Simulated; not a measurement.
# MoPRu (Pnma): electron–phonon coupling and resistivity, part 2 of 3

Question: is the lattice of MoPRu (Pnma) stable, and if so, what are its coupling constant and resistivity?

DFT PBEsol, scalar-relativistic, plane waves, PAW; PAW set soft_1.

So far. Step 2 (Relaxing cell and atoms): The largest force is now 0.0044 eV/Å and the largest stress component 0.023 GPa. Step 3 (Tight relaxation): The largest force is now 2.9e-4 eV/Å and the largest stress component 0.0051 GPa, small enough for phonons. The relaxed cell has a, b, c = 5.973, 3.851, 6.916 Å (conventional setting).

## (4) Phonons by linear response: q 1×2×1, k 3×4×2

Before any scattering is computed, the phonons show whether the structure is a minimum.

input.yaml

```yaml
crystal:
  lattice:
    - [5.9730327704, 0.0, 0.0]
    - [0.0, 3.8507783012, 0.0]
    - [0.0, 0.0, 6.9158318226]
  atoms:
    - { symbol: Mo, position: [0.025528125, 0.25, 0.8295488337] }
    - { symbol: Mo, position: [0.474471875, 0.75, 0.3295488337] }
    - { symbol: Mo, position: [0.525528125, 0.25, 0.6704511663] }
    - { symbol: Mo, position: [0.974471875, 0.75, 0.1704511663] }
    - { symbol: P, position: [0.754945609, 0.25, 0.3833408971] }
    - { symbol: P, position: [0.745054391, 0.75, 0.8833408971] }
    - { symbol: P, position: [0.254945609, 0.25, 0.1166591029] }
    - { symbol: P, position: [0.245054391, 0.75, 0.6166591029] }
    - { symbol: Ru, position: [0.1408640208, 0.25, 0.4319433757] }
    - { symbol: Ru, position: [0.3591359792, 0.75, 0.9319433757] }
    - { symbol: Ru, position: [0.6408640208, 0.25, 0.0680566243] }
    - { symbol: Ru, position: [0.8591359792, 0.75, 0.5680566243] }
kpoints:
  mp_grid: { grid: [3, 4, 2] }
hamiltonian:
  xc: pbesol
  pseudopotentials: { kind: paw, paw: { folder: soft_1 }, xc_functional: pbe }
scf:
  occupations: { method: methfessel_paxton, width: 0.2 }
output:
  eigenvalues: true
phonons:
  method: dfpt
  qmesh: [1, 2, 1]
  temperatures: { t_max: 1000, t_step: 50 }
  qpath:
    path:
      - [[0.0, 0.0, 0.0], [0.5, 0.0, 0.0], [0.5, 0.5, 0.0], [0.0, 0.5, 0.0], [0.0, 0.0, 0.0], [0.0, 0.0, 0.5], [0.5, 0.0, 0.5], [0.5, 0.5, 0.5], [0.0, 0.5, 0.5], [0.0, 0.0, 0.5]]
      - [[0.5, 0.0, 0.0], [0.5, 0.0, 0.5]]
    npoints: 6
```

Run with:

```bash
dft run input.yaml --threads 16 --pin off --max-ram 92160MiB --backend cuda --events-out ev --progress --plain --runs-dir out --max-vram 78GiB
```

Numbers of over 12 decimals in the logs are rounded to 6 here.

Log:

```text
[...]
Crystal: 12 atoms, lattice volume = 159.070 Å³
Basis set: ecut = 420 eV, 3113 PW (Γ), exchange–correlation on 80×60×96 points (8 copies of the dense FFT grid, shifted against one another)
Bands: 84, of which v1, the nominal top of the filled ones, is band 70 counted from 1 (69 counted from 0)
Symmetry: 8 space group operations
k-points: 12 of 24
[...]
SCF iter   1: F=—  HF=-45830.465650 eV  |F-HF|=—  |Δ(HF+E_count)|=         —  Δρ=1.06e-1  dr2=2.29e1  ethr=3.10e-3  ⟨swp⟩=5.4  Hψ=3643  notcnv=0
[...]
SCF iter   6: F=—  HF=-45823.628378 eV  |F-HF|=—  |Δ(HF+E_count)|=   2.58e-4  S|Δr|=    0.00e0  Δρ=4.52e-5  dr2=2.93e-6  ethr=1.21e-7  ⟨swp⟩=2.3  Hψ=1419  notcnv=0  defer=51
[...]
SCF iter   8: F=—  HF=-45823.628569 eV  |F-HF|=—  |Δ(HF+E_count)|=   6.47e-8  S|Δr|=    0.00e0  Δρ=2.48e-6  dr2=1.29e-8  ethr=1.72e-10  ⟨swp⟩=2.0  Hψ=1355  notcnv=0  defer=51
[...]
SCF iter  10: F=-45823.628569 eV  HF=-45823.628569 eV  |F-HF|=7.28e-12  |Δ(HF+E_count)|=  3.64e-11  S|Δr|=    0.00e0  Δρ=7.42e-8  dr2=8.68e-12  ethr=1.00e-12  ⟨swp⟩=12.3  Hψ=5485  notcnv=0
SCF 1 converged in 10 iterations: F = -45823.628569 eV  dr2 = 8.68e-12
[...]
SCF converged after 10 iterations
[...]
--- Phonons (Γ-DFPT): 9 representative perturbations + reference (Σ response iterations 45) ---
  ASR residual: 3.832e-5 → 0.000e0 eV/Å²; symmetrization residual: 3.271e-9 eV/Å²
  ASR residual per site (eV/Å²): 3.83e-5 3.83e-5 3.83e-5 3.83e-5 2.41e-5 2.41e-5 2.41e-5 2.41e-5 1.33e-5 1.33e-5 1.33e-5 1.33e-5
  Γ frequencies (cm⁻¹): 0.00 0.00 0.00 127.93 134.40 136.19 148.37 148.79 161.10 166.21 167.32 170.99 188.61 201.81 202.59 207.05 208.06 211.04 216.75 217.27 225.54 227.84 243.23 255.84 333.11 335.38 340.76 348.97 357.30 357.63 361.95 364.14 413.57 420.07 421.22 444.39
--- Phonons (arbitrary-q DFPT): 2 irreducible q on the 1×2×1 mesh ---
  q = [0.0000, 0.0000, 0.0000] (star 1, of the zone-centre solve; hermiticity 3.34e-10, symmetrization 5.31e-14): -0.00 -0.00 -0.00 127.93 134.40 136.19 148.37 148.79 161.10 166.21 167.32 170.99 188.61 201.81 202.59 207.05 208.06 211.04 216.75 217.27 225.54 227.84 243.23 255.84 333.11 335.38 340.76 348.97 357.30 357.63 361.95 364.14 413.57 420.07 421.22 444.39
  q = [0.0000, -0.5000, 0.0000] (star 1, 9 solved perturbations in 108 linear systems a pass and spin channel, the states on 12 of 24 k-point pairs; hermiticity 3.12e-10, symmetrization 9.70e-14): 120.99 120.99 123.96 123.96 142.02 142.02 143.01 143.01 151.26 151.26 166.32 166.32 187.98 187.98 190.95 190.95 203.49 203.49 208.93 208.93 229.20 229.20 253.28 253.28 340.94 340.94 341.73 341.73 350.12 350.12 355.66 355.66 422.47 422.47 423.48 423.48
  sum rule: each row above includes the acoustic sum rule's correction from the zone centre's row sums; it moved no ω² by more than (0.51 cm⁻¹)²
  mesh force constants: q→R imaginary residual 0.00e0; ASR residual 3.832e-5 → 0.000e0 eV/Å²; symmetrization residual 1.421e-14 eV/Å²
  interpolated dispersion: 62 rows × 36 modes
  density of states and harmonic sums: on the 11×16×9 q-mesh, interpolated from the force constants of a 1×2×1 supercell (no non-analytic term)
  largest difference from the sums on the solved wave vectors: F 2.88e-1 eV, S 4.17e-4 and C_V 1.29e-4 eV/K
  zero-point energy: 0.538523 eV/cell   skipped modes (ω ≤ 0): 3   left out of the sums: 5.26e-5 of the cell's modes: C_V's classical limit lies that fraction below 3 k_B per atom; for a crystal, a wire or a layer, F and S can be off by more, and a phonons.interpolated_qmesh denser along its periods is the remedy for the sampling
```

The job ended after 5.7 s (1 × NVIDIA GB200 with 16 threads of Arm Neoverse V2, shared host; peak memory 2.1 GiB).

Reading the cycles: dr2 is the Hartree energy of the density residual (eV), the measure of convergence; HF is the Harris–Foulkes estimate of the energy, which meets the free energy F at convergence.

This step gave:

```
zero point energy                                                              : 0.5385 eV/cell
share of imaginary modes in the plain interpolation between solved wavevectors : 0
highest frequency, solved or plainly interpolated                              : 444.4 cm⁻¹
Debye temperature (second moment)                                              : 487 K
```

Solved on the 1×2×1 mesh alone; all other wavevectors are interpolated, and an axis with one point has no dispersion of its own. Phonon branches along the path, in cm⁻¹:

| point | branch 1 | branch 2 | branch 3 | branch 4 | branch 33 | branch 34 | branch 35 | branch 36 |
| --- | --- | --- | --- | --- | --- | --- | --- | --- |
| Γ | 0 | 0 | 0 | 128 | 414 | 420 | 421 | 444 |
| halfway | 46 | 52 | 78 | 129 | 416 | 420 | 425 | 441 |
| X | 91 | 91 | 100 | 100 | 419 | 419 | 434 | 434 |
| halfway | 104 | 104 | 110 | 110 | 419 | 419 | 429 | 429 |
| S | 124 | 124 | 124 | 124 | 423 | 423 | 423 | 423 |
| halfway | 123 | 123 | 125 | 125 | 422 | 422 | 423 | 423 |
| Y | 121 | 121 | 124 | 124 | 422 | 422 | 424 | 424 |
| halfway | 76 | 81 | 132 | 136 | 416 | 421 | 422 | 436 |
| Γ | 0 | 0 | 0 | 128 | 414 | 420 | 421 | 444 |
| halfway | 38 | 43 | 75 | 110 | 416 | 422 | 423 | 440 |
| Z | 76 | 76 | 84 | 84 | 421 | 421 | 430 | 430 |
| halfway | 89 | 89 | 100 | 100 | 422 | 422 | 430 | 430 |
| U | 111 | 111 | 119 | 119 | 423 | 423 | 431 | 431 |
| halfway | 119 | 119 | 128 | 128 | 423 | 423 | 427 | 427 |
| R | 129 | 129 | 129 | 129 | 423 | 423 | 423 | 423 |
| halfway | 120 | 120 | 131 | 131 | 422 | 422 | 424 | 424 |
| T | 115 | 115 | 131 | 131 | 422 | 422 | 424 | 424 |
| halfway | 109 | 109 | 113 | 113 | 422 | 422 | 427 | 427 |
| Z | 76 | 76 | 84 | 84 | 421 | 421 | 430 | 430 |
| jump to X | 91 | 91 | 100 | 100 | 419 | 419 | 434 | 434 |
| halfway | 104 | 104 | 106 | 106 | 421 | 421 | 432 | 432 |
| U | 111 | 111 | 119 | 119 | 423 | 423 | 431 | 431 |

Among the solved wavevectors the lowest mode, translations apart, is 121 cm⁻¹, so these are real on this k mesh.

## (5) Electron–phonon run: q 1×2×1, k 4×6×3, scattering 8×8×8

Phonons, couplings and the Boltzmann equation in one run.

Changes to input.yaml since step 4:

```diff
@@ -19,3 +19,3 @@
 kpoints:
-  mp_grid: { grid: [3, 4, 2] }
+  mp_grid: { grid: [4, 6, 3] }
 hamiltonian:
@@ -36 +36,5 @@
     npoints: 6
+  electrical_resistivity:
+    mesh: [8, 8, 8]
+    temperatures: [20.0, 50.0, 80.0, 100.0, 150.0, 200.0, 273.0, 300.0, 400.0, 500.0, 600.0, 800.0]
+  superconductivity: { mesh: [8, 8, 8] }
```

Log:

```text
[...]
Crystal: 12 atoms, lattice volume = 159.070 Å³
Basis set: ecut = 420 eV, 3113 PW (Γ), exchange–correlation on 80×60×96 points (8 copies of the dense FFT grid, shifted against one another)
Bands: 84, of which v1, the nominal top of the filled ones, is band 70 counted from 1 (69 counted from 0)
Symmetry: 8 space group operations
k-points: 24 of 72
[...]
SCF iter   1: F=—  HF=-45830.419046 eV  |F-HF|=—  |Δ(HF+E_count)|=         —  Δρ=1.05e-1  dr2=2.28e1  ethr=3.10e-3  ⟨swp⟩=5.6  Hψ=7484  notcnv=0
[...]
SCF iter   2: F=—  HF=-45825.019385 eV  |F-HF|=—  |Δ(HF+E_count)|=    5.40e0  S|Δr|=    0.00e0  Δρ=5.02e-2  dr2=5.07e0  ethr=3.10e-3  ⟨swp⟩=2.7  Hψ=3741  notcnv=0  defer=96
[...]
SCF iter  10: F=-45823.654857 eV  HF=-45823.654857 eV  |F-HF|=7.28e-12  |Δ(HF+E_count)|=  1.46e-11  S|Δr|=    0.00e0  Δρ=7.59e-8  dr2=8.96e-12  ethr=1.00e-12  ⟨swp⟩=12.5  Hψ=10189  notcnv=0
SCF 1 converged in 10 iterations: F = -45823.654857 eV  dr2 = 8.96e-12
[...]
phonons: the bands overlap, so this run is a metal and interpolates without the dipole-dipole term. If the crystal is really an insulator or semiconductor, its LO-TO splitting is missing
[...]
NSCF: frozen V_eff on 24 k-points, pencils in batches of 32, up to order 336
[...]
NSCF: frozen V_eff on 24 k-points
[...]
DFPT response loops at q = (0, 0, 0) (fractional): preconditioner auto → Kerker (q_TF=auto, 2.671 Å⁻¹) (partly filled bands, converged f_vac=0.000); β = 1.00, the filter's whole step (`scf.mixing.beta` (0.50) is not read by the response loops under this deck's `scf.mixing.preconditioner`; to damp them name `kerker` or `kerker_dos`, under which they read `scf.mixing.beta`, and type it under 1.00, their step now; both keys bind the ground state too); Anderson in place of MSR1; while a model of the screening serves, it and β = 1 on shorter waves in the place of filter and β
[...]
SCF 2 converged in 10 iterations: F = -45823.654857 eV  dr2 = 8.95e-12
[...]
SCF converged after 10 iterations
[...]
mean free path at 80 K (of a tensor a third of its trace): 23.3 nm by what each carries, 19.6 by the Fermi surface alone
  Hall coefficient in a weak field at 80 K (a third of the trace): 1.294e-10 m³/C (how far it moves between the two finest meshes is not known); by each state's relaxation time: 1.297e-10 m³/C; by a constant relaxation time: 1.049e-10 m³/C
[...]
the resistivity times a path that all electrons share, by the Fermi surface of the deck's mesh alone (a third of the trace): 1.387e-15 Ω·m²
  not converged in the mesh (λ; λ_tr; the resistivity at 20 K by 42.94 %; the resistivity at 50 K by 74.15 %; the resistivity at 80 K by 76.71 %; the resistivity at 100 K by 77.27 %; the resistivity at 150 K by 78.14 %; the resistivity at 200 K by 78.94 %; the resistivity at 273 K by 79.95 %; the resistivity at 300 K by 80.22 %; the resistivity at 400 K by 80.37 %; the resistivity at 500 K by 79.15 %; the resistivity [...]
  vibrations of 2 cells: unjudged by the run; compare a larger repeat
  the changes of the potential over all sites missed a rigid shift's by 0.00 % (the site terms' by 0.00 %)
  between the force constants' wavevectors the phonons are obtained by Fourier interpolation alone: along a vector of fewer than three repeats the shortest translation of the supercell is 5.973 Å, and under 7.500 Å the phonon self-energy is left out by default: enlarge phonons.supercell (under dfpt, phonons.qmesh)
--- Superconductivity: potentials and phonons of a 1×2×1 supercell ---
           mesh         λ    ħω_log (meV)  μ* declared at (meV)
          8×8×8    0.5267          21.758               25.708
          4×4×4    0.5831          21.676               25.613
  λ by the species' shares of the modes' patterns: Mo 0.2407, P 0.1028, Ru 0.1831
  with the Fermi level up to 54.7 meV (the hardest mode) off, states and modes as they are: density of states 4.0702 to 5.2271 /eV of one spin and cell, λ 0.4580 to 0.6013
  transition temperature on the deck's mesh (K), isotropic and anisotropic, restricted to the Fermi surface (FSR) and over the full bandwidth (FBW), and the last with the density of states resolved in a narrower window:
        μ*   McMillan   Allen–Dynes      iso. FSR      iso. FBW    aniso. FSR    aniso. FBW  narrow window
      0.08      4.824         4.952         4.606         4.595         4.859         4.845          4.855
      0.10      3.741         3.831         3.480         3.477         3.720         3.717          3.718
      0.12      2.797         2.858         2.538         2.544         2.760         2.768          2.760
      0.13      2.379         2.429         2.134         2.145         2.345         2.358          2.346
      0.14      1.998         2.039         1.774         1.789         1.972         1.991          1.975
      0.16      1.349         1.374         1.177         1.199         1.349         1.375          1.354
      0.20      0.484         0.492         0.422         0.447         0.532         0.562          0.540
  isotope coefficients −∂ln Tc/∂ln M under μ* = 0.13, the force constants as they are, of the isotropic transitions restricted to the Fermi surface and over the full bandwidth: Mo 0.225 and 0.224, P 0.019 and 0.018, Ru 0.105 and 0.104
  gaps at the Fermi level over the full bandwidth under μ* = 0.1, 0.929 K: 0.369 to 0.761 meV
[...]
not converged in the mesh (λ, the transition temperature): between neighbouring meshes, the two finest first, λ moves by 10.71 % and the anisotropic transition temperature over the full bandwidth at μ* = 0.13 by 66.75 %; converged means that the two finest part by at most 2.00 % and 5.00 %
  vibrations of 2 cells: unjudged by the run; compare a larger repeat
[...]
```

The job ended after 2.1 min (1 × NVIDIA GB200 with 16 threads; peak memory 4.3 GiB; 21 min of CPU time).

This step gave:

```yaml
zero_point_energy: 0.5380 eV/cell
highest_frequency_solved_or_plainly_interpolated: 441.5 cm⁻¹
debye_temperature_second_moment: 486 K
resistivity_at_300_k: 63.36 μΩ cm, mean of the axes
coupling_constant_lambda: 0.5267
density_of_states_at_the_fermi_level: 4.588 states/eV a spin and cell
log_mean_phonon_energy_omega_log: 21.76 meV
transport_coupling_constant_lambda_tr: 0.5673, 0.5113, 0.5785 (xx, yy, zz)
drude_plasma_energy: 3.079, 3.35, 3.023 eV (xx, yy, zz)
resistivity_times_mean_free_path: 14.96, 11, 15.65 × 10⁻¹⁶ Ω m² (xx, yy, zz)
second_moment_phonon_energy_omega: 25.71 meV
```

Resistivity, by row:

| T (K) | ρ_xx (μΩ cm) | ρ_yy | ρ_zz | ρ by Ziman's lowest order, mean | ρ by relaxation times, mean | within 2 % of the coarser mesh |
| --- | --- | --- | --- | --- | --- | --- |
| 20 | 0.01987 | 0.01493 | 0.02534 | 0.03841 | 0.02261 | no |
| 50 | 1.702 | 1.379 | 1.852 | 2.385 | 1.661 | no |
| 80 | 7.37 | 5.857 | 7.914 | 8.373 | 7.026 | no |
| 100 | 12.35 | 9.721 | 13.23 | 13.19 | 11.7 | no |
| 150 | 25.94 | 20.12 | 27.78 | 26.06 | 24.45 | no |
| 200 | 39.73 | 30.5 | 42.65 | 39.16 | 37.38 | no |
| 273 | 59.78 | 45.24 | 64.25 | 58.4 | 56.06 | no |
| 300 | 67.24 | 50.62 | 72.23 | 65.58 | 62.96 | no |
| 400 | 95.57 | 70.49 | 101.9 | 92.69 | 88.78 | no |
| 500 | 125.2 | 90.57 | 131.9 | 120.6 | 115.2 | no |
| 600 | 156.2 | 110.8 | 161.9 | 149.3 | 142.2 | no |
| 800 | 221 | 151.1 | 220.9 | 208.3 | 196.7 | no |

By its own test the run is not converged in the mesh. λ = 0.527 and 63.4 μΩ cm at 300 K. The run's own test puts 80 % between its two finest meshes on the component of the resistivity at 300 K that moves most, so it is not converged. By the run's own test λ moves by 11 % between its two finest scattering meshes.

## (6) Coupling and resistivity: q 2×3×2, k 4×9×4, scattering 8×12×8

The next rung changes the q mesh, which sets the reach of the force constants and couplings; the k mesh of the density and its response; the scattering mesh, which samples the Fermi surface; the phonon self-energy between the q points, now taken in.

Changes to input.yaml since step 5:

```diff
@@ -19,3 +19,3 @@
 kpoints:
-  mp_grid: { grid: [4, 6, 3] }
+  mp_grid: { grid: [4, 9, 4] }
 hamiltonian:
@@ -29,3 +29,3 @@
   method: dfpt
-  qmesh: [1, 2, 1]
+  qmesh: [2, 3, 2]
   temperatures: { t_max: 1000, t_step: 50 }
@@ -37,4 +37,4 @@
   electrical_resistivity:
-    mesh: [8, 8, 8]
+    mesh: [8, 12, 8]
     temperatures: [20.0, 50.0, 80.0, 100.0, 150.0, 200.0, 273.0, 300.0, 400.0, 500.0, 600.0, 800.0]
-  superconductivity: { mesh: [8, 8, 8] }
+  superconductivity: { mesh: [8, 12, 8] }
```

Log:

```text
Warning: phonons: the dynamical matrix that this run interpolates holds no multipole term above the dipole-dipole one, and a site of this crystal is no centre of inversion, so its interpolated transverse optical and acoustic branches and sound speeds can stay off near Gamma, and the density of states and the thermodynamics with them. What a run solves at a wave vector of phonons.qpoints, Gamma apart, where the deck admits one, is free of this, and under fd what a larger phonons.supercell samples
[...]
0.12      2.622         2.679         2.371         2.380         2.584         2.592          2.585
      0.13      2.222         2.268         1.986         2.001         2.188         2.202          2.191
      0.14      1.859         1.896         1.643         1.664         1.833         1.854          1.838
      0.16      1.242         1.265         1.080         1.109         1.242         1.273          1.250
      0.20      0.432         0.439         0.376         0.407         0.478         0.513          0.488
[...]
vibrations of 12 cells: unjudged by the run; compare a larger repeat
[...]
[key lines of the parts left out:]
SCF converged after 10 iterations
```

Elapsed: 6.1 min, on 1 × NVIDIA GB200 with 16 threads; peak memory 13 GiB.

This step gave:

| Quantity | Value |
| --- | --- |
| zero point energy | 0.5369 eV/cell |
| highest frequency, solved or plainly interpolated | 441.1 cm⁻¹ |
| Debye temperature (second moment) | 485 K |
| resistivity at 300 K | 62.63 μΩ cm, mean of the axes |
| coupling constant λ | 0.521 |
| density of states at the Fermi level | 4.525 states/eV a spin and cell |
| log mean phonon energy ħω_log | 21.37 meV |
| transport coupling constant λ_tr | 0.5656, 0.4981, 0.5748 (xx, yy, zz) |
| Drude plasma energy | 3.085, 3.506, 2.947 eV (xx, yy, zz) |
| resistivity times mean free path | 14.7, 10.44, 16.78 × 10⁻¹⁶ Ω m² (xx, yy, zz) |
| second-moment phonon energy ħω₂ | 25.35 meV |

Phonon-limited, linearised Boltzmann equation on a 8x12x8 mesh. Table of resistivity by temperature; values in μΩ cm:

| temperature (K) | along x | along y | along z |
| --- | --- | --- | --- |
| 20 | 0.0253 | 0.0186 | 0.0335 |
| 50 | 1.80 | 1.30 | 2.05 |
| 80 | 7.53 | 5.32 | 8.46 |
| 100 | 12.5 | 8.77 | 14.0 |
| 150 | 26 | 18.1 | 29.2 |
| 200 | 39.6 | 27.4 | 44.6 |
| 273 | 59.4 | 40.9 | 67.0 |
| 300 | 66.8 | 45.8 | 75.2 |
| 400 | 95.1 | 64.3 | 106 |
| 500 | 125 | 83.2 | 137 |
| 600 | 156 | 103 | 168 |
| 800 | 222 | 142 | 230 |

By its own test the run is not converged in the mesh. λ = 0.521 and 62.6 μΩ cm at 300 K, against 0.527 and 63.4 in the run with q 1×2×1, k 4×6×3, scattering 8×8×8 (-1.1 % and -1.2 %). The run's own test puts 14 % between its two finest meshes on the component of the resistivity at 300 K that moves most, more than that change. By the run's own test λ moves by 10 % between its two finest scattering meshes.

[end of part 2 of 3]

[Logs are printed without paths, hosts, clocks, repeated set-up lines and the standing remarks that a program may print on its own settings, such as how far it seeks lower states.]

[Hosts, paths, dates, database ids (printed as entryN), source tags and the programs' standing remarks are cut or masked in the printed files.]
